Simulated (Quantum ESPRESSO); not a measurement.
## HfO2: pressure against volume, fitted and tested on a withheld row

System: HfO2, 1 Hf and 2 O in the cell, space group Fm-3m. From the study “HfO2 (Fm-3m): from Born charge to LO-TO splitting”.

Method: DFT PBEsol, scalar-relativistic, plane waves, PseudoDojo norm-conserving pseudopotentials (Quantum ESPRESSO 7.5). Settings shared by all rows: cutoff 92 Ry, 8×8×8 k-mesh, fixed occupations, SCF threshold 1.00e-12 Ry.

Each row is one run; the cell is scaled evenly and the fractional positions agree within 0.0002.

Computed values, one withheld (times on 4 MPI ranks of Arm Neoverse V2, shared host):

| volume (Å³/atom) | pressure (GPa) | time |
| --- | --- | --- |
| 9.9197 | 18.92 | 13 s |
| 10.236 | 8.72 | 15 s |
| 10.553 | 0.00 | 18 s |
| 10.869 | ? | 17 s |
| 11.186 | -13.82 | 24 s |

Fit the rows given and predict the pressure at volume = 10.869 Å³/atom.

**Law.** The bulk modulus is B = −dP/d ln V, and it changes with volume, so the pressure is fitted as a parabola in u = ln(V/10.553). In symbols, P = c0 + c1 u + c2 u², with pressure in GPa.

**Fit.** Least squares on 4 rows gives c0 = -0.02585, c1 = -270.281 and c2 = 576.139.

| volume (Å³/atom) | u | computed | fit | computed − fit |
| --- | --- | --- | --- | --- |
| 9.9197 | -0.061888 | 18.92 | 18.908 | 0.012 |
| 10.236 | -0.030499 | 8.72 | 8.753 | -0.033 |
| 10.553 | 0 | 0.00 | -0.026 | 0.026 |
| 11.186 | 0.058253 | -13.82 | -13.815 | -0.005 |

At V = 10.553, where u = 0, the slope gives B = −dP/d ln V = 270 GPa. The fit crosses zero pressure at u = -9.6e-5, V = 10.55 Å³/atom.

**Prediction.** At volume = 10.869 Å³/atom, u = 0.029505, so the law predicts -7.499 GPa. The computed value is -7.45 GPa, 0.049 above the prediction (0.7 % of it). The row lies between fitted rows, so this is an interpolation.

[Hosts, paths, dates, database ids (printed as entryN), source tags and the programs' standing remarks are cut or masked in the printed files.]
